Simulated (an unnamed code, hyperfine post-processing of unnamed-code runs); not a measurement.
# Li2FeCl4: paramagnetic NMR shifts, part 2 of 2

How far does Fe shift the 7Li and 35Cl resonances of Li2FeCl4 at 340 K?

DFT, PBEsol+U, plane-wave PAW, default files, collinear spin, scalar-relativistic.

So far. Step 2 (All moments parallel): Spin density in the bc plane of the conventional cell at fractional x = 0.000, with atoms of Fe and Cl and Li within 0.2 Å of it.

### Step 3. Spin flips (continued)

The parallel state has -18212.9653 eV at zero smearing. Each flip reverses one ion with all its periodic images. It gives an energy and, by half the change of the contact field, the share of that set of ions in each shift at 340 K (ppm; atoms of one site can get unlike shares):

```
atom reversed  energy (eV)  change (meV)  Li(1)  Li(2)        Cl(1)  Cl(2)
          Fe1  -18212.9614           3.9    167    138  110 / 11600  11900
```

In mean-field theory Θ = ΔE (S + 1) / (6 S k_B): Θ = 11 K. Couplings between an ion and its own images are missing, but in this cell they lie beyond the nearest magnetic neighbours. Θ = 0 is used for the shifts.

### Step 4. The ladder of functionals

Spin transfer to the ligands hangs on how far the functional delocalises the open shell, so other levels show how much the fields depend on it.

Contact fields (T) with all moments parallel; times on 4 threads of Intel Xeon 6975P-C (Granite Rapids), shared host. HSE06 ran on a 3×3×3 mesh, against 5×5×5 for the first row. r2SCANh ran on a 3×3×3 mesh, against 5×5×5 for the first row. Each level takes the cutoff that its files ask for.

```
              level  moment (μB)   time   Li(1)   Li(2)  Cl(1)  Cl(2)
  PBEsol +U Fe 4 eV         8.00   27 s  0.0846  0.0697   2.95   6.03
r2SCAN +U Fe 2.5 eV         8.00   61 s  0.0652  0.0532   3.82   6.97
  PBEsol +U Fe 3 eV         8.00   19 s  0.0914  0.0761   3.11   6.34
              HSE06         8.00  2 min  0.0741  0.0617   3.35   6.69
            r2SCANh         8.00  2 min  0.0681  0.0582   4.16   7.64
```

### Step 5. Scaling to the paramagnet

The shift is δ = B · g μB (S + 1) / (3 k_B (T − Θ)) with g = 2; at 340 K and Θ = 0 K one tesla gives 3951 ppm. The anisotropy is a sum over point dipoles on the Fe ions, scaled alike; on atoms bound to Fe, spin in their own p shell adds an anisotropy that this leaves out.

| site | nucleus | δ_iso (ppm) | with the calculated Θ | reduced anisotropy (ppm) | asymmetry |
| --- | --- | --- | --- | --- | --- |
| Li(1) | 7Li | 334 | 346 | -341 | 0.54 |
| Li(2) | 7Li | 276 | 285 | 1220 | 0.65 |
| Cl(1) | 35Cl | 11700 | 12100 | 1940 | 0.06 |
| Cl(2) | 35Cl | 23800 | 24600 | -1720 | 0.26 |

The reduced anisotropy is δ_zz − δ_iso, with zz the principal value farthest from δ_iso. The Weiss constant adds its own doubt: exchange couplings from semilocal functionals with a U can miss even their sign, and a Θ lower by 100 K would lower every shift by 23 %.

7Li MAS at 11.7 T (193.6 MHz), 30 kHz, 340 K; contact and dipolar shift alone, no orbital or quadrupolar part; lines under 1.5 % of the strongest are left out. NMR lines, with heights relative to the strongest:

| position (ppm) | label | intensity |
| --- | --- | --- |
| -809.1 | Li(2) -7 | 2.5 |
| -654.1 | Li(2) -6 | 6.6 |
| -499.2 | Li(2) -5 | 14 |
| -344.2 | Li(2) -4 | 19 |
| -189.3 | Li(2) -3 | 19 |
| -130.8 | Li(1) -3 | 2.6 |
| -34.3 | Li(2) -2 | 23 |
| 24.2 | Li(1) -2 | 16 |
| 120.6 | Li(2) -1 | 25 |
| 179.1 | Li(1) -1 | 35 |
| 275.6 | Li(2) centre | 21 |
| 334.1 | Li(1) centre | 100 |
| 430.5 | Li(2) +1 | 16 |
| 489.0 | Li(1) +1 | 55 |
| 585.5 | Li(2) +2 | 12 |
| 644.0 | Li(1) +2 | 8.1 |
| 740.4 | Li(2) +3 | 12 |
| 895.3 | Li(2) +4 | 12 |
| 1050.3 | Li(2) +5 | 14 |
| 1205.2 | Li(2) +6 | 11 |
| 1360.2 | Li(2) +7 | 6.2 |
| 1515.1 | Li(2) +8 | 2.7 |

### Step 6. A run that failed

One trial run was spoilt on purpose (an unknown element).

File input.yaml:

```yaml
crystal:
  lattice:
    - [-3.692137, 3.715065, 5.158377]
    - [3.692137, -3.715065, 5.158377]
    - [3.692137, 3.715065, -5.158377]
  atoms:
    - { symbol: FEx, position: [0.0, 0.5, 0.5], spin: 4.0 }
    - { symbol: Fe, position: [0.5, 0.5, 0.0], spin: 4.0 }
    - { symbol: Cl, position: [0.2793017716, 0.264618121, 0.0146836506] }
    - { symbol: Cl, position: [0.7499344705, 0.264618121, 0.4853163494] }
    - { symbol: Cl, position: [0.7500290742, 0.7318955898, 0.4818665156] }
    - { symbol: Cl, position: [0.7500290742, 0.2681625586, 0.0181334844] }
    - { symbol: Cl, position: [0.7206982284, 0.735381879, 0.9853163494] }
    - { symbol: Cl, position: [0.2500655295, 0.735381879, 0.5146836506] }
    - { symbol: Cl, position: [0.2499709258, 0.2681044102, 0.5181334844] }
    - { symbol: Cl, position: [0.2499709258, 0.7318374414, 0.9818665156] }
    - { symbol: Li, position: [0.8866157758, 0.1366157758, 0.75] }
    - { symbol: Li, position: [0.1133842242, 0.8633842242, 0.25] }
    - { symbol: Li, position: [0.5, 0.0, 0.0] }
    - { symbol: Li, position: [0.5, 0.5, 0.5] }
magnetization:
  spin_polarized: true
kpoints:
  mp_grid: { grid: [5, 5, 5] }
scf:
  lower_state_search: "off"
  occupations: { method: fermi_dirac, width: 0.02 }
  max_iter: 75
hamiltonian:
  xc: pbesol
  hubbard: [{ species: Fe, l: d, u_eff: 4 }]
output:
  efg:
    contact_densities: true
    quadrupole_moments_barn: { Cl: -0.08112, Li: -0.0401 }
  forces: true
```

The run is started by

```bash
$ dft run input.yaml --threads 4 --pin off --max-ram 8192MiB --backend cpu --events-out ev --progress --plain --runs-dir out
```

The program printed:

```text
Error: YAML parse error: error: line 7 column 17: `FEx` is not an element symbol (H … Og, case-exact)
 --> <input>:7:17
  |
5 |     - [3.692137, 3.715065, -5.158377]
6 |   atoms:
7 |     - { symbol: FEx, position: [0.0, 0.5, 0.5], spin: 4.0 }
  |                 ^ `FEx` is not an element symbol (H … Og, case-exact)
8 |     - { symbol: Fe, position: [0.5, 0.5, 0.0], spin: 4.0 }
9 |     - { symbol: Cl, position: [0.2793017716, 0.264618121, 0.0146836506] }
  |
```

Wall time 0.02 s (4 threads of Intel Xeon 6975P-C (Granite Rapids), shared host); peak memory 0.026 GiB.

The program refused it. It gives no fields.

### Step 7. Summary of results

```yaml
spin_of_fe: 2.00
weiss_constant_mean_field_rough_not_used: 11 K
7li_contact_shift_at_340_k_theta_0_k: 334, 276 ppm
35cl_contact_shift_at_340_k_theta_0_k: 11700, 23800 ppm
```

What this shows: At 340 K the Fe moments shift 7Li on Li(1) by 334 ppm, 7Li on Li(2) by 276 ppm, 35Cl on Cl(1) by 11700 ppm and 35Cl on Cl(2) by 23800 ppm, scaled with a pure Curie law. No measured Weiss constant is at hand, and the one from single flips is too rough to scale with, so the shifts are given for a pure Curie law; each 30 K of Θ would move them by about 9 %. The calculated Θ of 11 K would multiply them by 1.03. Over the levels shown that keep the moment, the field at Li(1) runs from 0.0652 T (r2SCAN +U Fe 2.5 eV) to 0.0914 T (PBEsol +U Fe 3 eV). 1 further run of this session (trial settings, or flips that did not finish) is not shown. All this holds only well above the ordering temperature and the strongest exchange, neither of which is computed. The orbital (chemical) shift and the pseudocontact shift from g anisotropy are not included. The moment is taken as spin only; Fe in this state can carry an orbital part, which raises the real effective moment. For anions bound to the magnetic ion the point-dipole anisotropy lacks the spin in their own p orbitals, and their lines are broad and relax fast. The dipole sum is for a spherical crystallite; bulk susceptibility, which broadens real lines, and quadrupolar couplings are left out.

[Logs are printed without paths, hosts, clocks, repeated set-up lines and the standing remarks that a program may print on its own settings, such as how far it seeks lower states.]

[Hosts, paths, dates, database ids (printed as entryN), source tags and the programs' standing remarks are cut or masked in the printed files.]
